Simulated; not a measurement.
# Cu_C (+1) in a 128-atom cell of C (Fd-3m)

How does the lattice of C (Fd-3m) respond to Cu_C at charge +1, and which states lie at the filling edge? The model is a cell of 128 host atoms with 1 C taken out and 1 Cu put in.

Calculated with an electronic-structure code; plane-wave PAW DFT, PBEsol; relaxation and single points of a defect supercell at fixed charge in a uniform background.

**1. Starting point**

The cell holds 128 atoms: 127 C and 1 Cu. Cell: a = 10.052 Å, b = 10.052 Å, c = 10.052 Å, α = 60.0°, β = 60.0°, γ = 60.0°. It derives from C (space group Fd-3m). Nearest the centre at fractional (0.500, 0.500, 0.500): Cu85 at 0.00 Å, C86 at 1.54 Å, C54 at 1.54 Å, C78 at 1.54 Å, C84 at 1.54 Å, C53 at 2.51 Å, C55 at 2.51 Å, C83 at 2.51 Å. The cell carries charge +1.

Known beforehand: the electronic dielectric constant, 5.87, and the static one, 5.87, from a response run on this crystal (DFPT, PBEsol) at that run's own cell.

The cell's shortest repeat is 10.1 Å.

**2. Geometry, PBEsol**

Random displacements of about 0.05 Å break the site symmetry at the start, so that the relaxation can reach a distorted minimum if there is one. Forces are taken at one point at (¼, ¼, ¼). The cell holds 1 electron fewer than the neutral one, with a uniform background that keeps it neutral on the whole.

qp1.relax/input.yaml reads:

```yaml
crystal:
  lattice:
    - [0.0, 1.77688093, 1.77688093]
    - [1.77688093, 0.0, 1.77688093]
    - [1.77688093, 1.77688093, 0.0]
  atoms:
    - { symbol: C, position: [0.0, 0.0, 0.0] }
    - { symbol: C, position: [0.25, 0.25, 0.25] }
  supercell: [4, 4, 4]
  defects: [{ substitution: { at: 84, symbol: Cu } }]
total_charge: 1
basis:
  ecutwfc: 420
  xc_grid: 2
hamiltonian:
  xc: pbesol
  pseudopotentials: { kind: paw, paw: { folder: soft_1 }, xc_functional: pbe }
kpoints:
  mp_grid: { grid: [1, 1, 1], shift: [0.25, 0.25, 0.25] }
scf:
  occupations: { method: fixed }
  max_iter: 80
output:
  forces: true
  charged_corrections: { epsilon: 5.87, static_epsilon: 5.87 }
relax:
  f_tol: 0.02
  max_steps: 80
  random_displacement: { amplitude: 0.05, seed: 9250 }
checkpoint:
  write: "../qp1.relax.run"
  compress: false
  write_wavefunctions: true
  write_every: 100000
```

Command:

```sh
$ dft run input.yaml --threads 4 --pin off --max-ram 15073MiB --backend cpu --events-out ev --progress --plain --runs-dir out
```

Numbers of over 12 decimals in the logs are rounded to 6 here.

Output:

```text
[... repeated set-up lines and file paths are left out, and long positions are rounded to six places ...]
Engine: dft, aarch64-unknown-linux-gnu
Pseudopotentials: kind: paw
Pseudopotential: C, paw, valence charge 4, recommended cutoff 420 eV (normal), soft_1/C.paw
Pseudopotential: Cu, paw, valence charge 19, recommended cutoff 420 eV (normal), soft_1/Cu.paw
Functional definition: PBEsol
  exchange = pbesol_x
  correlation = pbesol_c
Crystal: 128 atoms, lattice volume = 718.100 Å³
Basis set: ecut = 420 eV, 14163 PW (Γ), exchange–correlation on 144×144×144 points (8 copies of the dense FFT grid, shifted against one another)
Bands: 391, of which v1, the nominal top of the filled ones, is band 263 counted from 1 (262 counted from 0)
Symmetry: 1 space group operations
k-points: 1
Non-local potential: C, projectors of the file, l = 0: 2, l = 1: 2, l = 2: 1
Non-local potential: Cu, projectors of the file, l = 0: 3, l = 1: 2, l = 2: 3, l = 3: 1
PAW form: soft (Blöchl's): semilocal exchange-correlation on the pseudo side does not see the compensation charge
PAW frozen core: C, regenerated for the run's functional, and the local potential with it (the file was generated under x = pbe(κ = 0.804, μ = 0.219515), c = pbe(β = 0.066725))
PAW frozen core: Cu, regenerated for the run's functional, and the local potential with it (the file was generated under x = pbe(κ = 0.804, μ = 0.219515), c = pbe(β = 0.066725))
PAW one-centre angular grid: C, 110 points (default); XC on 64 Gauss nodes
PAW one-centre angular grid: Cu, 590 points (default); XC on 64 Gauss nodes
Initial density: superposition of atomic densities (chi_scale 0.1, normalization cell, long waves kept (reshape's long-wave potential 0.34 eV rms))
Initial wavefunctions: pseudopotential atomic-orbital guess
Functional: x = pbesol(κ = 0.804, μ = 0.123457), c = pbesol(β = 0.046)
SCF iter   1: F=—  HF=-37943.679405 eV  |F-HF|=—  |Δ(HF+E_count)|=         —  Δρ=1.42e-1  dr2=1.21e2  ethr=3.10e-3  ⟨swp⟩=5.0  Hψ=1314  notcnv=0  defer=126
preconditioner: auto → Resta (q_TF=auto, 2.590 Å⁻¹)  ε∞=4.4  [insulator: Δε(μ)=0.184 eV  Ē_g=17.126 eV  n_scr=180 (ndim 8)  ℏωp=31.5 eV  f_vac=0.000  ε∞_Penn≈4.4]
SCF iter   2: F=—  HF=-37916.155054 eV  |F-HF|=—  |Δ(HF+E_count)|=    2.75e1  Δρ=8.76e-2  dr2=4.06e1  ethr=3.10e-3  ⟨swp⟩=4.0  Hψ=664  notcnv=0  defer=126
SCF iter   3: F=—  HF=-37912.996367 eV  |F-HF|=—  |Δ(HF+E_count)|=    3.16e0  Δρ=8.02e-2  dr2=4.31e1  ethr=3.10e-3  ⟨swp⟩=4.0  Hψ=884  notcnv=0  defer=126
SCF iter   4: F=—  HF=-37903.779289 eV  |F-HF|=—  |Δ(HF+E_count)|=    9.22e0  Δρ=1.94e-2  dr2=2.58e0  ethr=3.10e-3  ⟨swp⟩=5.0  Hψ=672  notcnv=0  defer=126
SCF iter   5: F=—  HF=-37903.335045 eV  |F-HF|=—  |Δ(HF+E_count)|=   4.44e-1  Δρ=1.47e-2  dr2=1.70e0  ethr=4.90e-4  ⟨swp⟩=3.0  Hψ=666  notcnv=0  defer=126
SCF iter   6: F=—  HF=-37903.310261 eV  |F-HF|=—  |Δ(HF+E_count)|=   2.48e-2  Δρ=1.05e-2  dr2=8.51e-1  ethr=3.22e-4  ⟨swp⟩=2.0  Hψ=275  notcnv=0  defer=126
SCF iter   7: F=—  HF=-37903.289948 eV  |F-HF|=—  |Δ(HF+E_count)|=   2.03e-2  Δρ=8.91e-3  dr2=6.94e-1  ethr=1.62e-4  ⟨swp⟩=2.0  Hψ=275  notcnv=0  defer=126
SCF iter   8: F=—  HF=-37903.290115 eV  |F-HF|=—  |Δ(HF+E_count)|=   1.67e-4  Δρ=1.18e-2  dr2=1.19e0  ethr=1.32e-4  ⟨swp⟩=2.0  Hψ=275  notcnv=0  defer=125
SCF iter   9: F=—  HF=-37903.263581 eV  |F-HF|=—  |Δ(HF+E_count)|=   2.65e-2  Δρ=8.50e-3  dr2=6.22e-1  ethr=1.32e-4  ⟨swp⟩=1.0  Hψ=272  notcnv=0  defer=119
SCF iter  10: F=—  HF=-37903.310170 eV  |F-HF|=—  |Δ(HF+E_count)|=   4.66e-2  Δρ=1.05e-2  dr2=9.28e-1  ethr=1.18e-4  ⟨swp⟩=2.0  Hψ=275  notcnv=0  defer=119
SCF iter  11: F=—  HF=-37903.271164 eV  |F-HF|=—  |Δ(HF+E_count)|=   3.90e-2  Δρ=8.68e-3  dr2=6.36e-1  ethr=1.18e-4  ⟨swp⟩=1.0  Hψ=272  notcnv=0  defer=119
SCF iter  12: F=—  HF=-37903.295257 eV  |F-HF|=—  |Δ(HF+E_count)|=   2.41e-2  Δρ=1.11e-2  dr2=1.02e0  ethr=1.18e-4  ⟨swp⟩=2.0  Hψ=273  notcnv=0  defer=119
SCF iter  13: F=—  HF=-37903.264966 eV  |F-HF|=—  |Δ(HF+E_count)|=   3.03e-2  Δρ=8.70e-3  dr2=6.33e-1  ethr=1.18e-4  ⟨swp⟩=1.0  Hψ=272  notcnv=0  defer=119
SCF iter  14: F=—  HF=-37903.252479 eV  |F-HF|=—  |Δ(HF+E_count)|=   1.25e-2  Δρ=3.86e-3  dr2=1.25e-1  ethr=1.18e-4  ⟨swp⟩=1.0  Hψ=272  notcnv=0  defer=119
SCF iter  15: F=—  HF=-37903.250150 eV  |F-HF|=—  |Δ(HF+E_count)|=   2.33e-3  Δρ=3.06e-3  dr2=7.61e-2  ethr=2.38e-5  ⟨swp⟩=2.0  Hψ=274  notcnv=0  defer=119
SCF iter  16: F=—  HF=-37903.256068 eV  |F-HF|=—  |Δ(HF+E_count)|=   5.92e-3  Δρ=8.01e-3  dr2=5.50e-1  ethr=1.45e-5  ⟨swp⟩=2.0  Hψ=401  notcnv=0  defer=119  recentre
SCF iter  17: F=—  HF=-37903.249063 eV  |F-HF|=—  |Δ(HF+E_count)|=   7.00e-3  Δρ=2.43e-3  dr2=4.77e-2  ethr=1.45e-5  ⟨swp⟩=2.0  Hψ=273  notcnv=0  defer=119
SCF iter  18: F=—  HF=-37903.247908 eV  |F-HF|=—  |Δ(HF+E_count)|=   1.16e-3  Δρ=1.19e-3  dr2=1.15e-2  ethr=9.06e-6  ⟨swp⟩=1.0  Hψ=272  notcnv=0  defer=119
SCF iter  19: F=—  HF=-37903.247534 eV  |F-HF|=—  |Δ(HF+E_count)|=   3.74e-4  Δρ=1.83e-3  dr2=2.80e-2  ethr=2.18e-6  ⟨swp⟩=1.0  Hψ=272  notcnv=0  defer=119  recentre
SCF iter  20: F=—  HF=-37903.247351 eV  |F-HF|=—  |Δ(HF+E_count)|=   1.82e-4  Δρ=1.06e-3  dr2=7.75e-3  ethr=2.18e-6  ⟨swp⟩=2.0  Hψ=273  notcnv=0  defer=119
SCF iter  21: F=—  HF=-37903.252510 eV  |F-HF|=—  |Δ(HF+E_count)|=   5.16e-3  Δρ=9.42e-3  dr2=7.40e-1  ethr=1.47e-6  ⟨swp⟩=2.0  Hψ=275  notcnv=0  defer=119
SCF iter  22: F=—  HF=-37903.248386 eV  |F-HF|=—  |Δ(HF+E_count)|=   4.12e-3  Δρ=8.26e-3  dr2=5.30e-1  ethr=1.47e-6  ⟨swp⟩=2.0  Hψ=274  notcnv=0  defer=119
SCF iter  23: F=—  HF=-37903.246846 eV  |F-HF|=—  |Δ(HF+E_count)|=   1.54e-3  Δρ=1.55e-3  dr2=1.80e-2  ethr=1.47e-6  ⟨swp⟩=2.0  Hψ=274  notcnv=0  defer=119
SCF iter  24: F=—  HF=-37903.246748 eV  |F-HF|=—  |Δ(HF+E_count)|=   9.81e-5  Δρ=1.38e-3  dr2=1.40e-2  ethr=1.47e-6  ⟨swp⟩=1.0  Hψ=272  notcnv=0  defer=119
SCF iter  25: F=—  HF=-37903.246347 eV  |F-HF|=—  |Δ(HF+E_count)|=   4.00e-4  Δρ=7.19e-4  dr2=4.43e-3  ethr=1.47e-6  ⟨swp⟩=1.0  Hψ=272  notcnv=0  defer=119
SCF iter  26: F=—  HF=-37903.246346 eV  |F-HF|=—  |Δ(HF+E_count)|=   9.44e-7  Δρ=8.45e-4  dr2=6.10e-3  ethr=8.42e-7  ⟨swp⟩=1.0  Hψ=272  notcnv=0  defer=119
SCF iter  27: F=—  HF=-37903.248492 eV  |F-HF|=—  |Δ(HF+E_count)|=   2.15e-3  Δρ=9.31e-3  dr2=5.97e-1  ethr=8.42e-7  ⟨swp⟩=2.0  Hψ=274  notcnv=0  defer=119  recentre
SCF iter  28: F=—  HF=-37903.246376 eV  |F-HF|=—  |Δ(HF+E_count)|=   2.12e-3  Δρ=6.15e-4  dr2=2.80e-3  ethr=8.42e-7  ⟨swp⟩=2.0  Hψ=274  notcnv=0  defer=119
SCF iter  29: F=—  HF=-37903.246371 eV  |F-HF|=—  |Δ(HF+E_count)|=   4.97e-6  Δρ=6.56e-4  dr2=3.20e-3  ethr=5.33e-7  ⟨swp⟩=1.0  Hψ=272  notcnv=0  defer=119
[...]
SCF iter  37: F=—  HF=-37903.246318 eV  |F-HF|=—  |Δ(HF+E_count)|=   1.67e-6  Δρ=3.13e-4  dr2=8.21e-4  ethr=8.06e-8  ⟨swp⟩=1.0  Hψ=272  notcnv=0  defer=119
SCF iter  38: F=—  HF=-37903.246317 eV  |F-HF|=—  |Δ(HF+E_count)|=   1.07e-6  Δρ=1.68e-4  dr2=2.10e-4  ethr=8.06e-8  ⟨swp⟩=1.0  Hψ=272  notcnv=0  defer=119
SCF iter  39: F=-37903.246313 eV  HF=-37903.246315 eV  |F-HF|=1.68e-6  |Δ(HF+E_count)|=   1.52e-6  Δρ=1.62e-5  dr2=1.91e-6  ethr=1.90e-9  ⟨swp⟩=2.0  Hψ=929  notcnv=0
SCF 1 converged in 39 iterations: F = -37903.246313 eV  dr2 = 1.91e-6
  greatest PAW one-centre occupation: 0.999 electrons in one spin orbital (limit 2), on the Cu atom at site 84 (counted from 0), in its partial waves of l = 0
relax step   1: F+E_penalty+E_count = -37903.24631342 eV  Δ(F+E_penalty+E_count) = +0.000e0 eV  max|allowed force component| = 1.286e1 eV/Å  Δτ_max = 0.0000 Å  (39 SCF iters, dr2 threshold 1.00e-5 eV, accepted)
[... the SCF cycles and remarks between the steps are left out from here to the last step ...]
relax step   2: F+E_penalty+E_count = -37913.81462438 eV  Δ(F+E_penalty+E_count) = -1.057e1 eV  max|allowed force component| = 7.141e0 eV/Å  Δτ_max = 0.1277 Å  (9 SCF iters, dr2 threshold 1.00e-4 eV, accepted)
relax step   3: F+E_penalty+E_count = -37916.65311215 eV  Δ(F+E_penalty+E_count) = -2.838e0 eV  max|allowed force component| = 2.650e0 eV/Å  Δτ_max = 0.2000 Å  (7 SCF iters, dr2 threshold 1.00e-4 eV, accepted)
relax step   4: F+E_penalty+E_count = -37917.18624429 eV  Δ(F+E_penalty+E_count) = -5.331e-1 eV  max|allowed force component| = 1.804e0 eV/Å  Δτ_max = 0.1872 Å  (13 SCF iters, dr2 threshold 1.00e-4 eV, accepted)
relax step   5: F+E_penalty+E_count = -37917.17046457 eV  Δ(F+E_penalty+E_count) = +1.578e-2 eV  max|allowed force component| = 2.052e0 eV/Å  Δτ_max = 0.1304 Å  (7 SCF iters, dr2 threshold 1.00e-4 eV, rejected (line search))
relax step   6: F+E_penalty+E_count = -37917.36357354 eV  Δ(F+E_penalty+E_count) = -1.773e-1 eV  max|allowed force component| = 2.536e-1 eV/Å  Δτ_max = 0.0637 Å  (10 SCF iters, accepted)
relax step   7: F+E_penalty+E_count = -37917.36914016 eV  Δ(F+E_penalty+E_count) = -5.567e-3 eV  max|allowed force component| = 1.416e-1 eV/Å  Δτ_max = 0.0166 Å  (6 SCF iters, dr2 threshold 4.02e-6 eV, accepted)
relax step   8: F+E_penalty+E_count = -37917.37058988 eV  Δ(F+E_penalty+E_count) = -1.450e-3 eV  max|allowed force component| = 1.102e-1 eV/Å  Δτ_max = 0.0074 Å  (6 SCF iters, dr2 threshold 1.25e-6 eV, accepted)
relax step   9: F+E_penalty+E_count = -37917.37163984 eV  Δ(F+E_penalty+E_count) = -1.050e-3 eV  max|allowed force component| = 2.086e-2 eV/Å  Δτ_max = 0.0089 Å  (6 SCF iters, dr2 threshold 3.79e-6 eV, accepted)
relax step  10: F+E_penalty+E_count = -37917.37172170 eV  Δ(F+E_penalty+E_count) = -8.185e-5 eV  max|allowed force component| = 2.607e-2 eV/Å  Δτ_max = 0.0018 Å  (6 SCF iters, accepted)
SCF iter   1: F=—  HF=-37917.372432 eV  |F-HF|=—  |Δ(HF+E_count)|=         —  Δρ=6.84e-5  dr2=3.81e-5  ethr=1.46e-7  ⟨swp⟩=4.0  Hψ=480  notcnv=0  defer=120
SCF iter   2: F=—  HF=-37917.371748 eV  |F-HF|=—  |Δ(HF+E_count)|=   6.85e-4  Δρ=4.43e-5  dr2=1.66e-5  ethr=7.24e-9  ⟨swp⟩=2.0  Hψ=661  notcnv=0  defer=120
SCF iter   3: F=—  HF=-37917.371746 eV  |F-HF|=—  |Δ(HF+E_count)|=   2.05e-6  Δρ=2.07e-5  dr2=1.94e-6  ethr=3.15e-9  ⟨swp⟩=2.0  Hψ=534  notcnv=0  defer=120
SCF iter   4: F=—  HF=-37917.371746 eV  |F-HF|=—  |Δ(HF+E_count)|=   1.63e-7  Δρ=1.83e-5  dr2=1.61e-6  ethr=3.69e-10  ⟨swp⟩=3.0  Hψ=539  notcnv=0  defer=120
SCF iter   5: F=-37917.371745 eV  HF=-37917.371745 eV  |F-HF|=1.69e-8  |Δ(HF+E_count)|=   2.61e-7  Δρ=3.08e-6  dr2=4.16e-8  ethr=1.90e-11  ⟨swp⟩=3.0  Hψ=1245  notcnv=0
SCF 11 converged in 5 iterations: F = -37917.371745 eV  dr2 = 4.16e-8
relax step  11: F+E_penalty+E_count = -37917.37174539 eV  Δ(F+E_penalty+E_count) = -2.369e-5 eV  max|allowed force component| = 7.957e-3 eV/Å  Δτ_max = 0.0007 Å  (5 SCF iters, accepted)
NSCF: frozen V_eff on 1 k-points
the band table was solved once a step of the walk had ended and its energy, with any forces and stress, was formed, with the checks that follow a solve (1774 applications of the Hamiltonian). They found nothing against the state; [...]
SCF converged after 5 iterations
Free energy (F): -37917.371745 eV
Harris-Foulkes:  -37917.371745 eV  (|F-HF|=1.69e-8)
Internal energy: -37917.371745 eV  (E = F + TS)
E sigma→0 (E₀):  -37917.371745 eV
Fermi energy:    14.504309 eV
--- Per-component energies (eV) ---
  E_band       = 1895.093162
  E_kinetic    = 11709.349403
  E_local      = -13362.454352  (includes V_loc(G=0)·N_el)
  E_nonlocal   = 3804.187272
  E_hartree    = 4512.348885
  E_xc         = -6093.288307
  E_vxc        = -7552.844372  (∫ρ·V_xc dr)
  E_paw        = -13978.898857  (= ΣΔE_a)
  E_vpaw       = -1727.843581  (= ΣTr[D̂ρ^β])
  E_aug_tail   = 0.003549  (compensation charges beyond the density's cutoff)
  E_ewald      = -24511.505303
  E_core_change = 2.885964  (= ΣΔE_core)
  E_smearing   = -0.000000  (= −TS)
  E_closure    = -0.000000  (closes the sum)
  E_deformation_potential = 22.004275  (in the stress; not in F)
  Σ components = -37917.371745   (vs F -37917.371745, Δ=0.00e0)
--- Forces (eV/Å), atoms counted from 1 ---
  atom   1  C      0.00012376    -0.00028981    -0.00006662
  atom   2  C     -0.00079041     0.00031880     0.00030908
  [... 50 atoms left out ...]
  atom  53  C     -0.00150710    -0.00038182     0.00011665
  atom  54  C      0.00445725     0.00357405    -0.00320592
  atom  55  C      0.00050191    -0.00171611    -0.00099391
  [... 5 atoms left out ...]
  atom  61  C      0.00037572    -0.00135722     0.00031547
  [... 16 atoms left out ...]
  atom  78  C      0.00082387     0.00377171     0.00082044
  atom  79  C     -0.00027119     0.00010601    -0.00032245
  [... 4 atoms left out ...]
  atom  84  C     -0.00697594    -0.00013104    -0.00198384
  atom  85  Cu     0.00311840    -0.00714880     0.00725686
  atom  86  C      0.00001172     0.00445882    -0.00795773
  atom  87  C      0.00136274     0.00122622     0.00271570
  [... 41 atoms left out ...]
  max |Σ_I F_I| component: 1.67e-4 eV/Å
--- Charged-cell corrections in eV (Makov–Payne, q = +1.000 e, ε = 5.870) ---
  F (periodic)     = -37917.371745  (uncorrected; the corrections below are reported, never added to it)
  E_corr1          = +0.395605  (monopole, q²α_M/2εL)
  F Makov-Payne    = -37916.976140  (F + E_corr1; no measured alignment; for a localised charge, not one spread in a band: unchecked)
  no potential alignment in this run, which stands beside a crystal: run the host's input off dft write-host-input, and read the two finished runs by dft place-levels (neither reads a slab, a wire or a sheet, whose cell leaves a vacuum)
--- Band table (eV) ---
  k-point 0: bands = ["-100.2088", "-57.9098", "-57.6805", "-57.6363", [... 383 left out ...] "24.5381", "24.6600", "24.6629", "24.6954"]
--- Relaxed structure (11 steps of the walk, 10 accepted, 0 SCFs on fresh bases) ---
  F+E_penalty+E_count = -37917.37174539 eV   max|allowed force component| = 7.957e-3 eV/Å
  atoms:
    - { symbol: C, position: [-0.000875, 0.000344, -0.000233] }
    - { symbol: C, position: [0.062077, 0.062640, 0.062071] }
    [... 50 atoms left out ...]
    - { symbol: C, position: [0.250525, 0.500439, 0.499879] }
    - { symbol: C, position: [0.287859, 0.573429, 0.572700] }
    - { symbol: C, position: [0.247140, 0.501812, 0.752748] }
    [... 5 atoms left out ...]
    - { symbol: C, position: [0.247106, 0.753348, 0.501247] }
    [... 16 atoms left out ...]
    - { symbol: C, position: [0.571915, 0.283018, 0.565156] }
    - { symbol: C, position: [0.498984, 0.251401, 0.748232] }
    [... 4 atoms left out ...]
    - { symbol: C, position: [0.571770, 0.565795, 0.282998] }
    - { symbol: Cu, position: [0.509030, 0.499079, 0.499636] }
    - { symbol: C, position: [0.564118, 0.578640, 0.577658] }
    - { symbol: C, position: [0.498421, 0.503591, 0.755238] }
    [... 41 atoms left out ...]
```

Elapsed: 3.6 min, on 4 threads of Arm Neoverse V1, shared host; peak memory 2 GiB; 14 min of CPU time.

Step by step:

| step | energy less that of the first step (eV) | largest force component (eV/Å) |
| --- | --- | --- |
| 1 | 0.0000 | 12.8555 |
| 2 | -10.5683 | 7.1410 |
| 3 | -13.4068 | 2.6499 |
| 4 | -13.9399 | 1.8036 |
| 5 | -13.9242 | 2.0516 |
| 6 | -14.1173 | 0.2536 |
| 7 | -14.1228 | 0.1416 |
| 8 | -14.1243 | 0.1102 |
| 9 | -14.1253 | 0.0209 |
| 10 | -14.1254 | 0.0261 |
| 11 | -14.1254 | 0.0080 |

Relaxation step 5 was tried and not accepted.

The atoms that moved most (Å, from the sites as typed, ahead of the random displacement, the mean shift of all atoms taken out):

| atom | dx | dy | dz | length |
| --- | --- | --- | --- | --- |
| C86 | 0.222 | 0.125 | 0.128 | 0.285 |
| C78 | -0.192 | 0.092 | -0.140 | 0.255 |
| C84 | -0.187 | -0.138 | 0.091 | 0.250 |
| C54 | 0.149 | -0.097 | -0.095 | 0.202 |
| Cu85 | -0.010 | 0.068 | 0.060 | 0.091 |
| C93 | 0.062 | 0.016 | 0.034 | 0.073 |
| C87 | 0.062 | 0.032 | 0.016 | 0.072 |
| C77 | -0.053 | 0.001 | -0.032 | 0.062 |

The largest force component ends at 0.0080 eV/Å, within the tolerance of 0.02 eV/Å. The energy fell by 14.13 eV, counted from the randomly displaced start.

Neighbours of Cu85 at the end:

| atom | distance (Å) |
| --- | --- |
| C86 | 1.751 |
| C78 | 1.778 |
| C84 | 1.783 |
| C54 | 1.815 |
| C117 | 2.427 |
| C109 | 2.494 |
| C79 | 2.496 |
| C115 | 2.498 |
| C91 | 2.507 |
| C87 | 2.540 |
| C93 | 2.547 |

[end of part 1 of 2]

[Logs are printed without paths, hosts, clocks, repeated set-up lines and the standing remarks that a program may print on its own settings, such as how far it seeks lower states.]

[Hosts, paths, dates, database ids (printed as entryN), source tags and the programs' standing remarks are cut or masked in the printed files.]

[A defect's name tells the site on which it was built; relaxed atoms can leave that site.]

[For some hosts the program warned that the k-mesh of the response run may be too coarse for force constants and the static dielectric constant; such warnings are not shown here.]
